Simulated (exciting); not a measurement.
# S K-edge absorption of Ag3SI, all-electron BSE

How far do the exchange and direct terms reshape the S K edge of Ag3SI?

Calculated with exciting sodium; X-ray absorption, core-level Bethe-Salpeter equation, exchange and statically screened direct term, Tamm-Dancoff, all-electron LAPW+lo LDA.

## Step 1: Starting point

It takes space group Pm-3m (No. 221, cubic). Conventional cell: a = 4.890 Å, b = 4.890 Å, c = 4.890 Å, α = 90.00°, β = 90.00°, γ = 90.00°. Nearest to I lie 12 Ag at 3.46 Å. Nearest to Ag lie 2 S at 2.44 Å and 4 I at 3.46 Å and 8 Ag at 3.46 Å. Nearest to S lie 6 Ag at 2.44 Å. Farther neighbours and most contacts between anions are not listed.

As a file:

```cif
data_structure
_symmetry_space_group_name_H-M 'Pm-3m'
_symmetry_Int_Tables_number 221
_cell_length_a 4.8900
_cell_length_b 4.8900
_cell_length_c 4.8900
_cell_angle_alpha 90.000
_cell_angle_beta 90.000
_cell_angle_gamma 90.000
_cell_volume 116.93
loop_
_atom_site_label
_atom_site_type_symbol
_atom_site_symmetry_multiplicity
_atom_site_Wyckoff_symbol
_atom_site_fract_x
_atom_site_fract_y
_atom_site_fract_z
_atom_site_occupancy
I1 I 1 a 0.00000 0.00000 0.00000 1
Ag1 Ag 3 c 0.50000 0.00000 0.50000 1
S1 S 1 b 0.50000 0.50000 0.50000 1
```

Differences between curves are given as r.m.s. difference over r.m.s. height.

## Step 2: The self-consistent potential

The species files are the program's own, with muffin-tin radii set in the input.

The input, input.xml:

```
<input>
  <title>Ag3SI</title>
  <structure speciespath="." autormt="false" epslat="1.0e-5">
    <crystal>
      <basevect>9.2407607477 0.0000000000 0.0000000000</basevect>
      <basevect>0.0000000000 9.2407607477 0.0000000000</basevect>
      <basevect>0.0000000000 0.0000000000 9.2407607477</basevect>
    </crystal>
    <species speciesfile="I.xml" rmt="2.300">
      <atom coord="0.0000000000 0.0000000000 0.0000000000"/>
    </species>
    <species speciesfile="Ag.xml" rmt="2.240">
      <atom coord="0.5000000000 0.0000000000 0.5000000000"/>
      <atom coord="0.0000000000 0.5000000000 0.5000000000"/>
      <atom coord="0.5000000000 0.5000000000 0.0000000000"/>
    </species>
    <species speciesfile="S.xml" rmt="2.242">
      <atom coord="0.5000000000 0.5000000000 0.5000000000"/>
    </species>
  </structure>
  <groundstate do="fromscratch" xctype="LDA_PW" ngridk="3 3 3" rgkmax="7" gmaxvr="14" nempty="8" swidth="0.001" maxscl="100" epsengy="1e-5"/>
</input>
```

Command:

```
$ OMP_NUM_THREADS=1 mpirun -n 4 exciting
```

Numbers of over 12 decimals in the logs are rounded to 6 here.

What it wrote:

```text
EXCITING SODIUM started
********************************************************************************
* Ground-state run starting from atomic densities                              *
********************************************************************************
+ Starting initialization                                                      +
[... lattice and species ...]
 Spin treatment                             :    spin-unpolarised
 Number of Bravais lattice symmetries       :      48
[...]
+ Self-consistent loop stopped                                                 +
 STATE.OUT is written
********************************************************************************
* Groundstate module stopped                                                   *
********************************************************************************
 Total time spent (seconds)                 :        30.96
- CAUTION! Warnings have been written in file WARNING.OUT !                    -
| EXCITING SODIUM stopped                                                      =
[key lines of the parts left out:]
Total energy                               :    -23448.55978208
Fermi energy                               :         0.16969323
```

The job ended after 33 s (4 MPI ranks of Arm Neoverse V2, shared host).

The warnings file holds hints only, no warning.

The mesh shows a gap of 0.85 eV. Core levels (Dirac, from the valence top):

| atom | level | energy (eV) |
| --- | --- | --- |
| S | 1s1/2 | -2391.0 |
| S | 2s1/2 | -204.8 |
| S | 2p1/2 | -151.4 |
| S | 2p3/2 | -150.1 |

## Step 3: A richer basis for the empty states

Each species file gets more local orbitals, built from u and its energy derivative at 0.15 Ha and u at 0.9 Ha.

input.xml is that of step 2.

The input, SPECIES.xml, added lines:

```
<lo l="L">  <!-- L = 0, 1, 2 -->
  <wf matchingOrder="0" trialEnergy="0.1500" searchE="false"/>
  <wf matchingOrder="1" trialEnergy="0.1500" searchE="false"/>
  <wf matchingOrder="0" trialEnergy="0.9000" searchE="false"/>
</lo>
```

Command:

```
$ OMP_NUM_THREADS=1 mpirun -n 4 exciting
```

What it wrote:

```text
EXCITING SODIUM started
********************************************************************************
* Ground-state run starting from atomic densities                              *
********************************************************************************
+ Starting initialization                                                      +
[... lattice and species ...]
 Spin treatment                             :    spin-unpolarised
 Number of Bravais lattice symmetries       :      48
[...]
+ Self-consistent loop stopped                                                 +
 STATE.OUT is written
********************************************************************************
* Groundstate module stopped                                                   *
********************************************************************************
 Total time spent (seconds)                 :        32.17
- CAUTION! Warnings have been written in file WARNING.OUT !                    -
| EXCITING SODIUM stopped                                                      =
[key lines of the parts left out:]
Total energy                               :    -23448.56134344
Fermi energy                               :         0.17014972
```

It took 33 s on 4 MPI ranks.

Against the first ground state the total energy moves by -8 meV an atom and the gap by 0.00 eV.

## Step 4: Screening, kernels and BSE for S atom 5

The absorber has 6 Ag at 2.44 Å (octahedral, site symmetry m-3m).

Changes to input.xml since step 3:

```diff
@@ -20,3 +20,20 @@
   </structure>
-  <groundstate do="fromscratch" xctype="LDA_PW" ngridk="3 3 3" rgkmax="7" gmaxvr="14" nempty="8" swidth="0.001" maxscl="100" epsengy="1e-5"/>
+  <groundstate do="skip" xctype="LDA_PW" ngridk="3 3 3" rgkmax="7" gmaxvr="14" nempty="8" swidth="0.001" maxscl="100" epsengy="1e-5"/>
+  <xs xstype="BSE" ngridk="3 3 3" ngridq="3 3 3" vkloff="0.097 0.273 0.493" rgkmax="7" nempty="44" gqmax="3" lmaxapwwf="5" lmaxemat="2" broad="0.01654" tevout="true">
+    <energywindow intv="87.454 89.071" points="439"/>
+    <screening screentype="full" nempty="72"/>
+    <BSE xas="true" xasspecies="3" xasatom="1" xasedge="K" bsetype="singlet" nstlxas="1 40"/>
+    <qpointset>
+      <qpoint>0 0 0</qpoint>
+    </qpointset>
+    <plan>
+      <doonly task="xsgeneigvec"/>
+      <doonly task="writepmatxs"/>
+      <doonly task="scrgeneigvec"/>
+      <doonly task="scrwritepmat"/>
+      <doonly task="screen"/>
+      <doonly task="scrcoulint"/>
+      <doonly task="exccoulint"/>
+    </plan>
+  </xs>
 </input>
```

The input, input.xml for the last start (plan only):

```
  <plan>
    <doonly task="bse"/>
  </plan>
```

Command:

```
$ OMP_NUM_THREADS=1 mpirun -n 4 exciting
$ OMP_NUM_THREADS=4 exciting
```

What it wrote:

```text
| EXCITING SODIUM started for task xsgeneigvec ( 301)                          =
One-shot GS runs for BSE calculations
One-shot GS runs for k+qmt/2 grids
Info(xsgeneigvec): Generating eigenvectors for Q-point      1
Info(xsgeneigvec): Generation of eigenvectors finished
| EXCITING SODIUM started for task writepmatxs ( 320)                          =
Info(writepmatxs): Momentum matrix elements finished
| EXCITING SODIUM started for task scrgeneigvec ( 401)                         =
One-shot GS runs for BSE calculations
One-shot GS runs for k+qmt/2 grids
[...]
Info(setup_bse_block): Setting up RR part of hamiltonian
Info(setup_bse_block): Singlet spin state
Info(bse): Diagonalizing RR Hamiltonian (TDA)
Info(bse): Invoking Lapack routine ZHEEVR
      2160 eigen solutions found in the interval:
         i1=       1 i2=    2160
Info(bse): Writing excition energies and oscillator strengths to text file.
Info(makespectrum_dist): Making spectrum using formula for coupling with time reversed AR basis.
Info(makespectrum_dist): Using formalism for vanishing momentum transfer.
Info(writederived): Writing quantities derived from the macroscopic dielectric function.
Info(bselauncher): Spectrum finished for iqmt=  1
Info(bselauncher): All done for BSE type singlet
```

Wall time 10 min (4 MPI ranks).

Wall time by task: xsgeneigvec 7 s, writepmatxs 5.8 s, scrgeneigvec 4.8 s, scrwritepmat 4 s, screen 49 s, scrcoulint 1.7 min, exccoulint 7 min, bse 6 s.

The S K spectrum of S atom 5 (energy from the Kohn–Sham onset, core level to the lowest empty state found on the meshes used, 2391.74 eV; the ground-state mesh sets it, and the shifted mesh has its lowest transition 0.35 eV above it; Im ε scaled to the maximum of the singlet run; cut below the end of the band set):

```csv
E (eV),Im ε
-3.0,0.02
-2.5,0.03
-2.0,0.03
-1.5,0.05
-1.0,0.06
-0.5,0.10
0.0,0.18
0.5,0.37
1.0,0.63
1.5,0.87
2.0,1.00
2.5,0.77
3.0,0.70
3.5,0.71
4.0,0.67
4.5,0.55
5.0,0.33
5.5,0.28
6.0,0.27
6.5,0.26
7.0,0.28
7.5,0.25
8.0,0.22
8.5,0.28
9.0,0.32
9.5,0.30
10.0,0.29
10.5,0.27
11.0,0.27
11.5,0.31
12.0,0.32
12.5,0.30
13.0,0.28
13.5,0.22
14.0,0.21
14.5,0.17
15.0,0.16
15.5,0.13
16.0,0.13
16.5,0.15
17.0,0.17
17.5,0.19
18.0,0.18
18.5,0.17
19.0,0.19
```

Maxima (height): 1.9 eV (1.00), 3.3 eV (0.72), 7.1 eV (0.29), 8.9 eV (0.32), 11.9 eV (0.33) and 17.6 eV (0.20).

The Hamiltonian has 2160 rows. The lowest groups of eigenvalues and the brightest ones, on the scale above (the program counts from the shifted mesh's onset, 0.35 eV higher). Core spinors bring spin-forbidden partners, so dark means forbidden by spin or by symmetry, and the shifted mesh splits states that symmetry would keep together:

```
energy (eV)  states within 10 meV  relative strength
     -0.046                     2             0.0072
      0.242                     2              0.088
      0.490                     2              0.034
      0.593                     2               0.42
      0.697                     2              0.031
      0.809                     2              0.081
      0.940                     2               0.64
      1.462                     2               0.77
      1.919                     2               0.70
      2.036                     2               0.53
      2.063                     2               1.00
      2.463                     2               0.46
      3.446                     2               0.69
```

## Step 5: Independent particles

Changes to input.xml since step 4:

```diff
@@ -24,3 +24,3 @@
     <screening screentype="full" nempty="72"/>
-    <BSE xas="true" xasspecies="3" xasatom="1" xasedge="K" bsetype="singlet" nstlxas="1 40"/>
+    <BSE xas="true" xasspecies="3" xasatom="1" xasedge="K" bsetype="IP" nstlxas="1 40"/>
     <qpointset>
@@ -29,9 +29,3 @@
     <plan>
-      <doonly task="xsgeneigvec"/>
-      <doonly task="writepmatxs"/>
-      <doonly task="scrgeneigvec"/>
-      <doonly task="scrwritepmat"/>
-      <doonly task="screen"/>
-      <doonly task="scrcoulint"/>
-      <doonly task="exccoulint"/>
+      <doonly task="bse"/>
     </plan>
```

Command:

```
$ OMP_NUM_THREADS=4 exciting
```

What it wrote:

```text
| EXCITING SODIUM started for task bse ( 445)                                  =
Info(bselauncher): Init time:    0.886132
Info(bselauncher): Setting up and diagonalizing BSE Hamiltonian.
Info(bselauncher): Using momentum transfer vectors from list :   1 to  1
Info(bselauncher): Distributing qmt-points over   1 processes.
Info(bselauncher): BSE type: IP
Info(bselauncher): Momentum transfer list index: iqmt=  1
Info(bselauncher): Momentum transfer: vqmtl=   0.000   0.000   0.000
Info(bse): Inspecting occupations...
Info(setranges_modxs): Number of non-reduced k-points:       27
[...]
highest unoccupied state:  80
  Opening gap with a scissor of:      0.000/H      0.000/eV
Info(select_transitions): Number of participating transitions:    2160
Info(bse): Selecting transitions...
Info(bse):bsegap (eV):  2392.090213
Info(bse): IP requested, nothing much to do
Info(bse): Writing excition energies and oscillator strengths to text file.
Info(makespectrum_dist): Making spectrum using formula for coupling with time reversed AR basis.
Info(makespectrum_dist): Using formalism for vanishing momentum transfer.
Info(writederived): Writing quantities derived from the macroscopic dielectric function.
Info(bselauncher): Spectrum finished for iqmt=  1
Info(bselauncher): All done for BSE type IP
```

It took 1.5 s on 4 threads.

Maxima (height): 3.2 eV (0.52), 4.9 eV (0.73), 7.6 eV (0.35), 10.3 eV (0.33) and 13.3 eV (0.43); 1 lower ones aren't listed. The spectrum differs from the singlet run by 55 % r.m.s. Moving the earlier curve by +1.6 eV leaves 32 %. The highest maximum lies at 4.9 eV (0.73), against 1.9 eV (1.00).

## Step 6: Exchange alone

Changes to input.xml since step 5:

```diff
@@ -24,3 +24,3 @@
     <screening screentype="full" nempty="72"/>
-    <BSE xas="true" xasspecies="3" xasatom="1" xasedge="K" bsetype="IP" nstlxas="1 40"/>
+    <BSE xas="true" xasspecies="3" xasatom="1" xasedge="K" bsetype="RPA" nstlxas="1 40"/>
     <qpointset>
```

Command:

```
$ OMP_NUM_THREADS=4 exciting
```

What it wrote:

```text
| EXCITING SODIUM started for task bse ( 445)                                  =
Info(bselauncher): Init time:    0.884487
Info(bselauncher): Setting up and diagonalizing BSE Hamiltonian.
Info(bselauncher): Using momentum transfer vectors from list :   1 to  1
Info(bselauncher): Distributing qmt-points over   1 processes.
Info(bselauncher): BSE type: RPA
Info(bselauncher): Momentum transfer list index: iqmt=  1
Info(bselauncher): Momentum transfer: vqmtl=   0.000   0.000   0.000
Info(bse): Inspecting occupations...
Info(setranges_modxs): Number of non-reduced k-points:       27
[...]
Info(setup_bse_block): Setting up RR part of hamiltonian
Info(setup_bse_block): Using RPA approximation
Info(bse): Diagonalizing RR Hamiltonian (TDA)
Info(bse): Invoking Lapack routine ZHEEVR
      2160 eigen solutions found in the interval:
         i1=       1 i2=    2160
Info(bse): Writing excition energies and oscillator strengths to text file.
Info(makespectrum_dist): Making spectrum using formula for coupling with time reversed AR basis.
Info(makespectrum_dist): Using formalism for vanishing momentum transfer.
Info(writederived): Writing quantities derived from the macroscopic dielectric function.
Info(bselauncher): Spectrum finished for iqmt=  1
Info(bselauncher): All done for BSE type RPA
```

The job ended after 6 s (4 threads).

Maxima (height): 3.2 eV (0.52), 4.9 eV (0.73), 7.6 eV (0.35), 10.3 eV (0.33) and 13.3 eV (0.43); 1 lower ones aren't listed. The spectrum is that of the independent-particle run within 1 %.

## Step 7: Another input

In this try the input is made faulty on purpose, to show what that does.

Changes to input.xml since step 6:

```diff
@@ -23,4 +23,4 @@
     <energywindow intv="87.454 89.071" points="439"/>
-    <screening screentype="full" nempty="72"/>
-    <BSE xas="true" xasspecies="3" xasatom="1" xasedge="K" bsetype="RPA" nstlxas="1 40"/>
+    <screening screentype="full" nempty="3"/>
+    <BSE xas="true" xasspecies="3" xasatom="1" xasedge="K" bsetype="singlet" nstlxas="1 40"/>
     <qpointset>
@@ -29,3 +29,6 @@
     <plan>
-      <doonly task="bse"/>
+      <doonly task="scrgeneigvec"/>
+      <doonly task="scrwritepmat"/>
+      <doonly task="screen"/>
+      <doonly task="scrcoulint"/>
     </plan>
```

The input, input.xml for the last start (plan only):

```
  <plan>
    <doonly task="bse"/>
  </plan>
```

Command:

```
$ OMP_NUM_THREADS=1 mpirun -n 4 exciting
$ OMP_NUM_THREADS=4 exciting
```

What it wrote:

```text
| EXCITING SODIUM started for task scrgeneigvec ( 401)                         =
One-shot GS runs for BSE calculations
One-shot GS runs for k+qmt/2 grids
Info(xsgeneigvec): Generating eigenvectors for Q-point      1
Using screening GS parameters.
Info(xsgeneigvec): Generation of eigenvectors finished
| EXCITING SODIUM started for task scrwritepmat ( 420)                         =
Info(writepmatxs): Momentum matrix elements finished
Info(scrwritepmat): Momentum matrix elements for screening finished
| EXCITING SODIUM started for task screen ( 430)                               =
[...]
Info(setup_bse_block): Setting up RR part of hamiltonian
Info(setup_bse_block): Singlet spin state
Info(bse): Diagonalizing RR Hamiltonian (TDA)
Info(bse): Invoking Lapack routine ZHEEVR
      2160 eigen solutions found in the interval:
         i1=       1 i2=    2160
Info(bse): Writing excition energies and oscillator strengths to text file.
Info(makespectrum_dist): Making spectrum using formula for coupling with time reversed AR basis.
Info(makespectrum_dist): Using formalism for vanishing momentum transfer.
Info(writederived): Writing quantities derived from the macroscopic dielectric function.
Info(bselauncher): Spectrum finished for iqmt=  1
Info(bselauncher): All done for BSE type singlet
```

It took 2.2 min on 4 MPI ranks.

Wall time by task: scrgeneigvec 9.6 s, scrwritepmat 3.4 s, screen 13 s, scrcoulint 1.7 min, bse 5.5 s.

The input has a fault: far too few empty states in the screening. Against the singlet run the r.m.s. difference is 50 %. Moving the earlier curve by -0.8 eV leaves 27 %. The highest maximum lies at 1.1 eV (1.45), against 1.9 eV (1.00). The first bright state moves from 0.24 to 0.10 eV. Too few states underscreen, so the attraction is too strong.

| E (eV) | first run | this run |
| --- | --- | --- |
| -3.0 | 0.02 | 0.03 |
| -2.0 | 0.03 | 0.06 |
| -1.0 | 0.06 | 0.13 |
| 0.0 | 0.18 | 0.50 |
| 1.0 | 0.63 | 1.40 |
| 2.0 | 1.00 | 0.76 |
| 3.0 | 0.70 | 0.63 |
| 4.0 | 0.67 | 0.47 |
| 5.0 | 0.33 | 0.22 |
| 6.0 | 0.27 | 0.22 |
| 7.0 | 0.28 | 0.24 |
| 8.0 | 0.22 | 0.20 |
| 9.0 | 0.32 | 0.28 |
| 10.0 | 0.29 | 0.24 |
| 11.0 | 0.27 | 0.24 |
| 12.0 | 0.32 | 0.27 |
| 13.0 | 0.28 | 0.21 |
| 14.0 | 0.21 | 0.17 |
| 15.0 | 0.16 | 0.13 |
| 16.0 | 0.13 | 0.11 |
| 17.0 | 0.17 | 0.16 |
| 18.0 | 0.18 | 0.15 |
| 19.0 | 0.19 | 0.16 |

## Step 8: The levels of theory side by side

```
  level  curve passes 0.15 (eV)  highest maximum (eV)  its height
     IP                     1.1                   4.9        0.73
    RPA                     1.1                   4.9        0.73
singlet                    -0.1                   1.9        1.00
```

| E (eV) | IP | RPA | singlet |
| --- | --- | --- | --- |
| -3.0 | 0.01 | 0.01 | 0.02 |
| -2.0 | 0.02 | 0.02 | 0.03 |
| -1.0 | 0.02 | 0.02 | 0.06 |
| 0.0 | 0.05 | 0.05 | 0.18 |
| 1.0 | 0.14 | 0.14 | 0.63 |
| 2.0 | 0.30 | 0.29 | 1.00 |
| 3.0 | 0.49 | 0.49 | 0.70 |
| 4.0 | 0.53 | 0.53 | 0.67 |
| 5.0 | 0.72 | 0.72 | 0.33 |
| 6.0 | 0.40 | 0.40 | 0.27 |
| 7.0 | 0.29 | 0.29 | 0.28 |
| 8.0 | 0.29 | 0.29 | 0.22 |
| 9.0 | 0.29 | 0.29 | 0.32 |
| 10.0 | 0.32 | 0.32 | 0.29 |
| 11.0 | 0.29 | 0.29 | 0.27 |
| 12.0 | 0.36 | 0.36 | 0.32 |
| 13.0 | 0.41 | 0.41 | 0.28 |
| 14.0 | 0.34 | 0.34 | 0.21 |
| 15.0 | 0.27 | 0.27 | 0.16 |
| 16.0 | 0.19 | 0.19 | 0.13 |
| 17.0 | 0.21 | 0.21 | 0.17 |
| 18.0 | 0.25 | 0.25 | 0.18 |
| 19.0 | 0.23 | 0.23 | 0.19 |

## Step 9: Outcome

```yaml
absorber_and_edge: S K, atom 5
surroundings: 6 Ag at 2.44 Å (octahedral, site symmetry m-3m)
first_bright_state: 0.24 eV from the Kohn–Sham onset, on this mesh
highest_maximum: 1.9 eV
cost_of_the_bse_run: 10 min on 4 MPI ranks of Arm Neoverse V2, shared host; the last task ran on as many threads
```

**Reading.** Is a core exciton bound? Undecided on this mesh: the first bright state (over 5 % of the brightest) lies at 0.24 eV from the Kohn–Sham onset and at -0.10 eV from the lowest bare transition of its own mesh; weaker or dark states reach down to -0.05 eV. Exchange alone changes the independent-particle spectrum by 0.1 % r.m.s. With 27 k points the binding energies are rough, and fine structure above the first lines is partly noise of the mesh. The kernel cutoff is low for a compact core orbital, so the effect of exchange is a lower bound. The zero comes from the unshifted 3×3×3 ground-state mesh; it is exact only where the band minimum lies on that mesh. The Kohn–Sham onset, 2392 eV, is no photon energy (tabulated edge of the element: 2472 eV): the scale needs a rigid shift. No quasiparticle correction widens the gap or stretches the bands. Vibrations and energy-dependent lifetimes are left out. The structure is a published determination, not relaxed.

[Banner, clock and machine lines of the logs are left out without a mark of their own.]

[Logs are printed without paths, hosts, clocks, repeated set-up lines and the standing remarks that a program may print on its own settings, such as how far it seeks lower states.]

[Hosts, paths, dates, database ids (printed as entryN), source tags and the programs' standing remarks are cut or masked in the printed files.]
